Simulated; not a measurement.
# BAs (F-43m): modes against biaxial strain in the (001) plane, part 2 of 3

Wanted: the shifts of the zone-centre modes of BAs (F-43m) with strain.

DFT LDA, scalar-relativistic, plane waves, PAW; PAW set soft_1.

So far. Step 3 (Tight relaxation): The forces vanish by symmetry and the pressure is 0.009 GPa, within the tolerances set. The cell now holds 13.24 Å³/atom.

### Step 4. Zone-centre response at rest

The modes at rest are the reference of the series, and the response to a field gives the dielectric tensor and the Born charges.

Contents of input.yaml:

```yaml
crystal:
  lattice:
    - [0.0, 2.3658309439, 2.3658309439]
    - [2.3658309439, 0.0, 2.3658309439]
    - [2.3658309439, 2.3658309439, 0.0]
  atoms:
    - { symbol: B, position: [0.0, 0.0, 0.0] }
    - { symbol: As, position: [0.75, 0.75, 0.75] }
kpoints:
  mp_grid: { grid: [12, 12, 12] }
hamiltonian:
  xc: lda
  pseudopotentials: { kind: paw, paw: { folder: soft_1 }, xc_functional: pbe }
scf:
  occupations: { method: fixed }
output:
  eigenvalues: true
phonons:
  method: dfpt
  dielectric: true
  rigid_motions: translations
```

On the command line:

```sh
> dft run input.yaml --threads 4 --pin off --max-ram 10240MiB --backend cpu --events-out ev --progress --plain --runs-dir out
```

Numbers of over 12 decimals in the logs are rounded to 6 here.

Log:

```text
[...]
Crystal: 2 atoms, lattice volume = 26.484 Å³
Basis set: ecut = 420 eV, 531 PW (Γ), exchange–correlation on 48×48×48 points (8 copies of the dense FFT grid, shifted against one another)
Bands: 13, of which v1, the nominal top of the filled ones, is band 9 counted from 1 (8 counted from 0)
Symmetry: 24 space group operations
k-points: 280 of 1728 (irreducible under 4 space group operations, time reversal used)
[...]
SCF iter   1: F=—  HF=-4924.241074 eV  |F-HF|=—  |Δ(HF+E_count)|=         —  Δρ=7.89e-2  dr2=2.11e0  ethr=3.10e-3  ⟨swp⟩=4.4  Hψ=18549  notcnv=0  defer=334
[...]
SCF iter   8: F=-4923.535285 eV  HF=-4923.535285 eV  |F-HF|=1.64e-11  |Δ(HF+E_count)|=   1.12e-9  Δρ=3.31e-7  dr2=1.02e-11  ethr=1.00e-12  ⟨swp⟩=6.6  Hψ=25176  notcnv=0
SCF 1 converged in 8 iterations: F = -4923.535285 eV  dr2 = 1.02e-11
[...]
NSCF: frozen V_eff on 1 k-points
DFPT response loops at Γ: preconditioner auto → none (the input reference at scf.mixing.eps_inf says where Resta's filter doesn't serve); β = 0.50; Broyden in place of MSR1
── the response to a field inside a basis, on 12×12×12 k-points: an SCF that follows is theirs, and a resumed run solves both again ──
Bands: 10, of which v1, the nominal top of the filled ones, is band 9 counted from 1 (8 counted from 0)
k-points: 182 of 1728 (irreducible under 6 space group operations, time reversal used)
[...]
Eigensolver: Dense (182 Hₖ)
SCF iter   1: F=—  HF=-4923.534928 eV  |F-HF|=—  |Δ(HF+E_count)|=         —  Δρ=1.39e-4  dr2=1.23e-6  ethr=1.00e-1
[...]
SCF iter   3: F=-4923.534928 eV  HF=-4923.534928 eV  |F-HF|=4.76e-8  |Δ(HF+E_count)|=   1.30e-7  Δρ=1.53e-5  dr2=3.68e-8  ethr=2.28e-9
SCF 1 converged in 3 iterations: F = -4923.534928 eV  dr2 = 3.68e-8
[...]
SCF converged after 8 iterations
Free energy (F): -4923.535285 eV
[...]
Internal energy: -4923.535285 eV  (E = F + TS)
E sigma→0 (E₀):  -4923.535285 eV
Fermi energy:    10.861208 eV
[...]
--- Band table (eV; the first three rows and the last of 280) ---
  k-point 0: bands = [... 5 lower, -4.7898, 10.8612, 10.8612, 10.8612, 14.1508, 14.1508, 14.1508, 15.8722]
  k-point 1: bands = [... 5 lower, -4.6732, 9.8150, 10.6356, 10.6356, 14.3291, 14.4468, 14.4468, 16.4569]
  k-point 2: bands = [... 5 lower, -4.3270, 7.8675, 10.1604, 10.1604, 14.2543, 15.0589, 15.0589, 17.7116]
  k-point 279: bands = [... 5 lower, -0.3559, 2.8085, 5.1897, 5.4934, 16.0706, 16.8735, 17.6338, 18.0903]
--- Phonons (Γ-DFPT): 2 representative perturbations + reference, on 280 of 1728 k-points (Σ response iterations 6) ---
  k mesh reduced under 4 symmetry operations, with k and −k counted as one. Each operation leaves every solved perturbation unchanged. A smaller set is not considered because the run solves the response to a homogeneous field
  ASR residual: 2.656e-4 → 0.000e0 eV/Å²; symmetrization residual: 7.069e-7 eV/Å²
  ASR residual per site (eV/Å²): 1.04e-4 2.66e-4
  Γ frequencies (cm⁻¹): 0.00 0.00 0.00 699.93 699.93 699.93
  ε∞ (high-frequency dielectric tensor):
        9.657827     0.000000    -0.000000
        0.000000     9.657827     0.000000
       -0.000000     0.000000     9.657827
  ε⁰ (static dielectric tensor: ions relaxed, cell fixed):
        9.774531     0.000000    -0.000000
        0.000000     9.774531     0.000000
       -0.000000     0.000000     9.774531
  ε⁰ − ε∞ (ionic part):
        0.116704     0.000000     0.000000
        0.000000     0.116704     0.000000
        0.000000     0.000000     0.116704
  softest optical mode at Γ: 699.93 cm⁻¹; the repairs (sum rule, projections) moved no ω² at Γ by more than (1.65 cm⁻¹)²
  Born effective charges Z* (e; rows j = field, columns β = displacement):
    site 0:
        -0.53917   -0.00000   -0.00000
        -0.00000   -0.53917   -0.00000
        -0.00000   -0.00000   -0.53917
    site 1:
         0.53917    0.00000    0.00000
         0.00000    0.53917    0.00000
         0.00000    0.00000    0.53917
  Z* charge neutrality: 3.558e-4 e pre-enforcement
  solved inside a basis spanned on kpoints, on 12×12×12 k-points, its susceptibility summed on 16×16×16: ε∞ is read to err by 2.8e-2, Z* by 1.6e-2 e (field_mesh: kpoints solves on kpoints); Z* is corrected for what the basis lacks
  optical modes at Γ without the LO–TO term, one row a degenerate level:
      ω (cm⁻¹)  modes    IR ((D/Å)²/amu)
        699.93      3             2.1298
  optical modes at Γ + LO–TO along q̂ = [1.0000, 0.0000, 0.0000]:
      ω (cm⁻¹)  modes    IR ((D/Å)²/amu)
        699.93      2             1.4199
        704.15      1             0.7099
  optical modes at Γ + LO–TO along q̂ = [0.0000, 1.0000, 0.0000]:
      ω (cm⁻¹)  modes    IR ((D/Å)²/amu)
        699.93      2             1.4199
        704.15      1             0.7099
  optical modes at Γ + LO–TO along q̂ = [0.0000, 0.0000, 1.0000]:
      ω (cm⁻¹)  modes    IR ((D/Å)²/amu)
        699.93      2             1.4199
        704.15      1             0.7099
```

Elapsed: 71 s, on 4 threads of Intel Xeon at 2.50GHz (Skylake/Cascade Lake), shared host; peak memory 0.68 GiB.

The column dr2 measures how far the density is from self-consistency, as an energy; F and HF (Harris–Foulkes) agree once it is small.

This step gave:

- sum-rule residual before enforcement: 2.66e-4 eV/Å²
- miss of the charge sum rule: 3.56e-4 e
- estimated error of the dielectric tensor: 0.02750
- estimated error of the Born charges: 0.01564 e
- point group: -43m
- highest optical mode at the zone centre (no LO-TO term): 699.9 cm⁻¹
- lowest optical zone-centre mode: 699.9 cm⁻¹
- mean high-frequency dielectric constant: 9.658
- largest Born charge (third of the trace): -0.5392 e
- mean static dielectric constant: 9.774
- top of the zone-centre spectrum with the field: 704.1 cm⁻¹

Without the LO-TO term. Patterns of degenerate modes are one choice out of their space. Modes at Γ, with each element's share of the kinetic energy:

| mode | frequency (cm⁻¹) | symmetry | B % | As % |
| --- | --- | --- | --- | --- |
| 1 | 0.0 | acoustic | 13 | 87 |
| 2 | 0.0 | acoustic | 13 | 87 |
| 3 | 0.0 | acoustic | 13 | 87 |
| 4 | 699.9 | T2 | 87 | 13 |
| 5 | 699.9 | T2 | 87 | 13 |
| 6 | 699.9 | T2 | 87 | 13 |

Displacements in mode 6 (699.9 cm⁻¹), the largest set to 1:
```
B1   0.00  1.00  0.01
As2  0.00 -0.14  0.00
```

Optical modes at the zone centre, without and with the macroscopic field of the longitudinal modes; each column is sorted by frequency, so a row need not hold one and the same mode. Modes with and without the field, by row:

| rank among optical modes | no field (cm⁻¹) | q along (1, 0, 0) (cm⁻¹) |
| --- | --- | --- |
| 1 | 699.9 | 699.9 |
| 2 | 699.9 | 699.9 |
| 3 | 699.9 | 704.1 |

Born charge (rows field, columns displacement) (e), principal values of the symmetric part by kind of site:

| atom | atoms with these values | low | middle | high | mean |
| --- | --- | --- | --- | --- | --- |
| B1 | 1 | -0.5392 | -0.5392 | -0.5392 | -0.5392 |
| As2 | 1 | 0.5392 | 0.5392 | 0.5392 | 0.5392 |

In full for B1:

```
-0.5392  0.0000  0.0000
 0.0000 -0.5392  0.0000
 0.0000  0.0000 -0.5392
```

High-frequency dielectric tensor:

```
9.66 0.00 0.00
0.00 9.66 0.00
0.00 0.00 9.66
```

Static dielectric tensor (ions relaxed, fixed cell):

```
9.77 0.00 0.00
0.00 9.77 0.00
0.00 0.00 9.77
```

Transverse modes. Infrared lines, with heights relative to the strongest:

| position (cm⁻¹) | label | relative intensity |
| --- | --- | --- |
| 700 | T2 | 100 |

Before it was imposed, the acoustic sum rule was missed by 2.7e-4 eV/Å² and the charge sum rule by 3.6e-4 e. Small misses are needed for a sound result but don't prove that mesh and cutoff are converged. The lowest optical mode is real, 700 cm⁻¹.

### Step 5. A member of the series: biaxial strain of +4 % in the (001) plane

The cell takes a biaxial strain of +4 % in the (001) plane. The strained lengths are held, while the rest of the cell and the atoms relax.

input.yaml, the sections that differ from step 4:

```yaml
crystal:
  lattice:
    - [0.0, 2.4604641815, 2.3285154724]
    - [2.4604641815, 0.0, 2.3285154724]
    - [2.4604641815, 2.4604641815, 0.0]
  atoms:
    - { symbol: B, position: [0.0, 0.0, 0.0] }
    - { symbol: As, position: [0.75, 0.75, 0.75] }
  conventional_axes: [[-1, 1, 1], [1, -1, 1], [1, 1, -1]]
scf:
  occupations: { method: gaussian, width: 0.02 }
output:
  forces: true
  stress: true
  eigenvalues: true
relax:
  adjacent_minimum: "off"
  f_tol: 0.001
  max_steps: 60
  cell: { stress_tol: 0.01, fix: [a, b, gamma] }
# kpoints, hamiltonian: as in step 4
# phonons: removed
```

Log:

```text
[...]
Crystal: 2 atoms, lattice volume = 28.193 Å³
Basis set: ecut = 420 eV, 535 PW (Γ)
Bands: 13, of which v1, the nominal top of the filled ones, is band 9 counted from 1 (8 counted from 0)
Symmetry: 8 space group operations
[...]
k-points: 163 of 1728 (time reversal used)
[...]
k-point 162: bands = [... 5 lower, -0.8792, 2.0566, 5.6729, 5.6729, 10.8781, 10.9993, 20.9877, 20.9877]
--- Relaxed structure (3 steps of the walk, 3 accepted, 1 SCFs on fresh bases) ---
[...]
cell:  # Å, volume = 28.0395 Å³
    - [0, 2.4604641815, 2.315823]
    - [2.4604641815, 0, 2.315823]
    - [2.4604641815, 2.4604641815, 0]
  atoms:
    - { symbol: B, position: [0, 0, 0] }
    - { symbol: As, position: [0.750000, 0.750000, 0.750000] }
[key lines of the parts left out:]
SCF converged after 5 iterations
Free energy (F): -4923.456393 eV
Fermi energy:    10.490253 eV
P = ⅓ Tr σ = -7.4802 GPa (-74.802 kbar)
```

It took 20 s on 4 threads; peak memory 0.43 GiB.

Relaxation path:

| step | energy less that of the first step (eV) | largest force component (eV/Å) | pressure (GPa) | volume (Å³) |
| --- | --- | --- | --- | --- |
| 1 | 0.0000 | 0.0000 | -8.10 | 28.19 |
| 2 | -0.0007 | 0.0000 | -7.43 | 28.03 |
| 3 | -0.0007 | 0.0000 | -7.48 | 28.04 |
| 4* | -0.0006 | 0.0000 | -7.48 | 28.04 |

Relaxation steps marked * repeat the geometry before them on a plane-wave basis chosen anew for their cell, so energy and pressure can jump there.

Forces are held to the 8 operations that the run works with; a distortion that breaks them can't arise in this run.

| conventional cell, symmetrised | before | after | change |
| --- | --- | --- | --- |
| a (Å) | 3.480 | 3.480 | -0.0 % |
| b (Å) | 3.480 | 3.480 | -0.0 % |
| c (Å) | 4.657 | 4.632 | -0.5 % |
| volume (Å³/atom) | 14.10 | 14.02 | -0.5 % |

Final coordinates:

```xyz
2
Lattice="0.0000 2.4605 2.3158 2.4605 0.0000 2.3158 2.4605 2.4605 0.0000" Properties=species:S:1:pos:R:3 pbc="T T T"
B     0.0000    0.0000    0.0000
As    3.6907    3.6907    3.4737
```

This step gave:

| Item | Value |
| --- | --- |
| pressure | -7.480 GPa |
| gap on the k-mesh | 0.3019 eV |
| volume per atom | 14.02 Å³ |

The forces vanish by symmetry.

### Step 6. Zone-centre modes of the member: biaxial strain of +4 % in the (001) plane

The zone-centre modes follow for biaxial strain of +4 % in the (001) plane, with the response to a field.

input.yaml, the sections that differ from step 5:

```yaml
crystal:
  lattice:
    - [0.0, 2.4604641815, 2.3158233247]
    - [2.4604641815, 0.0, 2.3158233247]
    - [2.4604641815, 2.4604641815, 0.0]
  atoms:
    - { symbol: B, position: [0.0, 0.0, 0.0] }
    - { symbol: As, position: [0.75, 0.75, 0.75] }
scf:
  occupations: { method: fixed }
output:
  eigenvalues: true
phonons:
  method: dfpt
  dielectric: true
  rigid_motions: translations
# kpoints, hamiltonian: as in step 5
# relax: removed
```

Log:

```text
[...]
Crystal: 2 atoms, lattice volume = 28.039 Å³
Basis set: ecut = 420 eV, 535 PW (Γ), exchange–correlation on 48×48×48 points (8 copies of the dense FFT grid, shifted against one another)
Bands: 13, of which v1, the nominal top of the filled ones, is band 9 counted from 1 (8 counted from 0)
Symmetry: 8 space group operations
k-points: 868 of 1728 (irreducible under 1 space group operation, time reversal used)
[...]
SCF iter   1: F=—  HF=-4924.050128 eV  |F-HF|=—  |Δ(HF+E_count)|=         —  Δρ=7.09e-2  dr2=1.83e0  ethr=3.10e-3  ⟨swp⟩=4.5  Hψ=57554  notcnv=0  defer=1039
[...]
SCF iter   9: F=-4923.456393 eV  HF=-4923.456393 eV  |F-HF|=9.09e-13  |Δ(HF+E_count)|=  6.37e-12  Δρ=2.07e-8  dr2=6.31e-14  ethr=1.00e-12  ⟨swp⟩=4.0  Hψ=48887  notcnv=0
SCF 1 converged in 9 iterations: F = -4923.456393 eV  dr2 = 6.31e-14
[...]
Bands: 10, of which v1, the nominal top of the filled ones, is band 9 counted from 1 (8 counted from 0)
k-points: 468 of 1728 (irreducible under 2 space group operations, time reversal used)
[...]
Eigensolver: Dense (468 Hₖ)
SCF iter   1: F=—  HF=-4923.456246 eV  |F-HF|=—  |Δ(HF+E_count)|=         —  Δρ=1.31e-4  dr2=1.23e-6  ethr=1.00e-1
[...]
SCF iter   3: F=-4923.456246 eV  HF=-4923.456246 eV  |F-HF|=4.85e-8  |Δ(HF+E_count)|=   1.42e-7  Δρ=1.47e-5  dr2=3.95e-8  ethr=2.26e-9
SCF 1 converged in 3 iterations: F = -4923.456246 eV  dr2 = 3.95e-8
[...]
SCF converged after 9 iterations
Free energy (F): -4923.456393 eV
[...]
Internal energy: -4923.456393 eV  (E = F + TS)
E sigma→0 (E₀):  -4923.456393 eV
Fermi energy:    10.339751 eV
[...]
--- Band table (eV; the first three rows and the last of 868) ---
  k-point 0: bands = [... 5 lower, -5.1516, 9.8024, 9.8024, 10.3398, 12.9612, 13.3509, 13.3509, 14.2297]
  k-point 1: bands = [... 5 lower, -5.0408, 8.9198, 9.5821, 10.0011, 13.1023, 13.5516, 13.6127, 14.9342]
  k-point 2: bands = [... 5 lower, -4.7122, 7.0778, 9.1052, 9.5526, 13.0054, 14.0669, 14.1354, 16.3247]
  k-point 867: bands = [... 5 lower, -2.4024, 1.4493, 7.8875, 8.5461, 12.3248, 14.4719, 15.1127, 18.6810]
[...]
k mesh reduced under 1 symmetry operation, with k and −k counted as one. Each operation leaves every solved perturbation unchanged. A smaller set is not considered because the run solves the response to a homogeneous field
  ASR residual: 7.238e-6 → 0.000e0 eV/Å²; symmetrization residual: 2.865e-6 eV/Å²
  ASR residual per site (eV/Å²): 7.24e-6 1.82e-6
  Γ frequencies (cm⁻¹): 0.00 0.00 0.00 654.56 654.56 662.15
  ε∞ (high-frequency dielectric tensor):
       10.348734    -0.000000    -0.000000
       -0.000000    10.348734    -0.000000
       -0.000000    -0.000000     9.334259
  ε⁰ (static dielectric tensor: ions relaxed, cell fixed):
       10.395505    -0.000000    -0.000000
       -0.000000    10.395505    -0.000000
       -0.000000    -0.000000     9.412083
  ε⁰ − ε∞ (ionic part):
        0.046772    -0.000000     0.000000
       -0.000000     0.046772    -0.000000
        0.000000    -0.000000     0.077825
[...]
Born effective charges Z* (e; rows j = field, columns β = displacement):
    site 0:
        -0.32845    0.00000   -0.00000
         0.00000   -0.32845   -0.00000
        -0.00000    0.00000   -0.42859
    site 1:
         0.32845   -0.00000    0.00000
        -0.00000    0.32845    0.00000
         0.00000   -0.00000    0.42859
  Z* charge neutrality: 4.054e-4 e pre-enforcement
[...]
optical modes at Γ without the LO–TO term, one row a degenerate level:
      ω (cm⁻¹)  modes    IR ((D/Å)²/amu)
        654.56      2             0.5269
        662.15      1             0.4486
  optical modes at Γ + LO–TO along q̂ = [1.0000, 0.0000, 0.0000]:
      ω (cm⁻¹)  modes    IR ((D/Å)²/amu)
        654.56      1             0.2634
        656.04      1             0.2634
        662.15      1             0.4486
  optical modes at Γ + LO–TO along q̂ = [0.0000, 1.0000, 0.0000]:
      ω (cm⁻¹)  modes    IR ((D/Å)²/amu)
        654.56      1             0.2634
        656.04      1             0.2634
        662.15      1             0.4486
  optical modes at Γ + LO–TO along q̂ = [0.0000, 0.0000, 1.0000]:
      ω (cm⁻¹)  modes    IR ((D/Å)²/amu)
        654.56      2             0.5269
        664.91      1             0.4486
```

The job ended after 3.3 min (4 threads; peak memory 1.4 GiB; 11 min of CPU time).

This step gave:

- sum-rule residual before enforcement: 7.24e-6 eV/Å²
- miss of the charge sum rule: 4.05e-4 e
- estimated error of the dielectric tensor: 0.02887
- estimated error of the Born charges: 0.01595 e
- point group: -42m
- highest optical mode at the zone centre (no LO-TO term): 662.1 cm⁻¹
- lowest optical zone-centre mode: 654.6 cm⁻¹
- mean high-frequency dielectric constant: 10.01
- largest Born charge (third of the trace): -0.3618 e
- mean static dielectric constant: 10.07
- top of the zone-centre spectrum with the field: 664.9 cm⁻¹

Without the LO-TO term. Patterns of degenerate modes are one choice out of their space. Modes at Γ, with each element's share of the kinetic energy:

| mode | frequency (cm⁻¹) | symmetry | B % | As % |
| --- | --- | --- | --- | --- |
| 1 | 0.0 | acoustic | 13 | 87 |
| 2 | 0.0 | acoustic | 13 | 87 |
| 3 | 0.0 | acoustic | 13 | 87 |
| 4 | 654.6 | E | 87 | 13 |
| 5 | 654.6 | E | 87 | 13 |
| 6 | 662.1 | B2 | 87 | 13 |

Transverse modes. Infrared lines, with heights relative to the strongest:

| position (cm⁻¹) | label | relative intensity |
| --- | --- | --- |
| 655 | E | 100 |
| 662 | B2 | 85 |

Without the LO-TO term the lowest optical mode is real, 655 cm⁻¹, and the highest lies at 662.1 cm⁻¹.

For the highest optical mode at the zone centre (no LO-TO term), step 4 gave 700 cm⁻¹; this run, with strain 4 %, gives 662 cm⁻¹ (-5 %).

### Step 7. A member of the series: biaxial strain of -4 % in the (001) plane

The cell takes a biaxial strain of -4 % in the (001) plane. The strained lengths are held, while the rest of the cell and the atoms relax.

input.yaml, the sections that differ from step 6:

```yaml
crystal:
  lattice:
    - [0.0, 2.2711977063, 2.4027317224]
    - [2.2711977063, 0.0, 2.4027317224]
    - [2.2711977063, 2.2711977063, 0.0]
  atoms:
    - { symbol: B, position: [0.0, 0.0, 0.0] }
    - { symbol: As, position: [0.75, 0.75, 0.75] }
  conventional_axes: [[-1, 1, 1], [1, -1, 1], [1, 1, -1]]
scf:
  occupations: { method: gaussian, width: 0.02 }
output:
  forces: true
  stress: true
  eigenvalues: true
relax:
  adjacent_minimum: "off"
  f_tol: 0.001
  max_steps: 60
  cell: { stress_tol: 0.01, fix: [a, b, gamma] }
# kpoints, hamiltonian: as in step 6
# phonons: removed
```

Log:

```text
[...]
Crystal: 2 atoms, lattice volume = 24.788 Å³
Basis set: ecut = 420 eV, 493 PW (Γ)
Bands: 13, of which v1, the nominal top of the filled ones, is band 9 counted from 1 (8 counted from 0)
Symmetry: 8 space group operations
[...]
k-points: 163 of 1728 (time reversal used)
[...]
k-point 162: bands = [... 5 lower, -0.1631, 2.5815, 7.8424, 7.8424, 13.6903, 13.7071, 23.9456, 23.9456]
--- Relaxed structure (3 steps of the walk, 3 accepted, 1 SCFs on fresh bases) ---
[...]
cell:  # Å, volume = 24.9146 Å³
    - [0, 2.2711977063, 2.414982]
    - [2.2711977063, 0, 2.414982]
    - [2.2711977063, 2.2711977063, 0]
  atoms:
    - { symbol: B, position: [0, 0, 0] }
    - { symbol: As, position: [0.750000, 0.750000, 0.750000] }
[key lines of the parts left out:]
SCF converged after 5 iterations
Free energy (F): -4923.441080 eV
Fermi energy:    12.364884 eV
P = ⅓ Tr σ = 10.1189 GPa (101.189 kbar)
```

Wall time 21 s (4 threads); peak memory 0.41 GiB; 63 s of CPU time.

Step by step:

| step | energy less that of the first step (eV) | largest force component (eV/Å) | pressure (GPa) | volume (Å³) |
| --- | --- | --- | --- | --- |
| 1 | 0.0000 | 0.0000 | 11.08 | 24.79 |
| 2 | -0.0006 | 0.0000 | 10.17 | 24.91 |
| 3 | -0.0006 | 0.0000 | 10.11 | 24.91 |
| 4* | -0.0007 | 0.0000 | 10.12 | 24.91 |

Relaxation steps marked * repeat the geometry before them on a plane-wave basis chosen anew for their cell, so energy and pressure can jump there.

The run keeps the 8 symmetry operations that it works with, so distortions that break them were not tested.

| conventional cell, symmetrised | before | after | change |
| --- | --- | --- | --- |
| a (Å) | 3.212 | 3.212 | +0.0 % |
| b (Å) | 3.212 | 3.212 | +0.0 % |
| c (Å) | 4.805 | 4.830 | +0.5 % |
| volume (Å³/atom) | 12.39 | 12.46 | +0.5 % |

The relaxed structure:

```xyz
2
Lattice="0.0000 2.2712 2.4150 2.2712 0.0000 2.4150 2.2712 2.2712 0.0000" Properties=species:S:1:pos:R:3 pbc="T T T"
B     0.0000    0.0000    0.0000
As    3.4068    3.4068    3.6225
```

Numbers from this step:

| Item | Value |
| --- | --- |
| pressure | 10.12 GPa |
| gap on the k-mesh | 0.5625 eV |
| volume per atom | 12.46 Å³ |

The forces vanish by symmetry.

The cell grew by 0.5 % in volume.

(Continued in part 3 of 3.)

[Logs are printed without paths, hosts, clocks, repeated set-up lines and the standing remarks that a program may print on its own settings, such as how far it seeks lower states.]

[Hosts, paths, dates, database ids (printed as entryN), source tags and the programs' standing remarks are cut or masked in the printed files.]
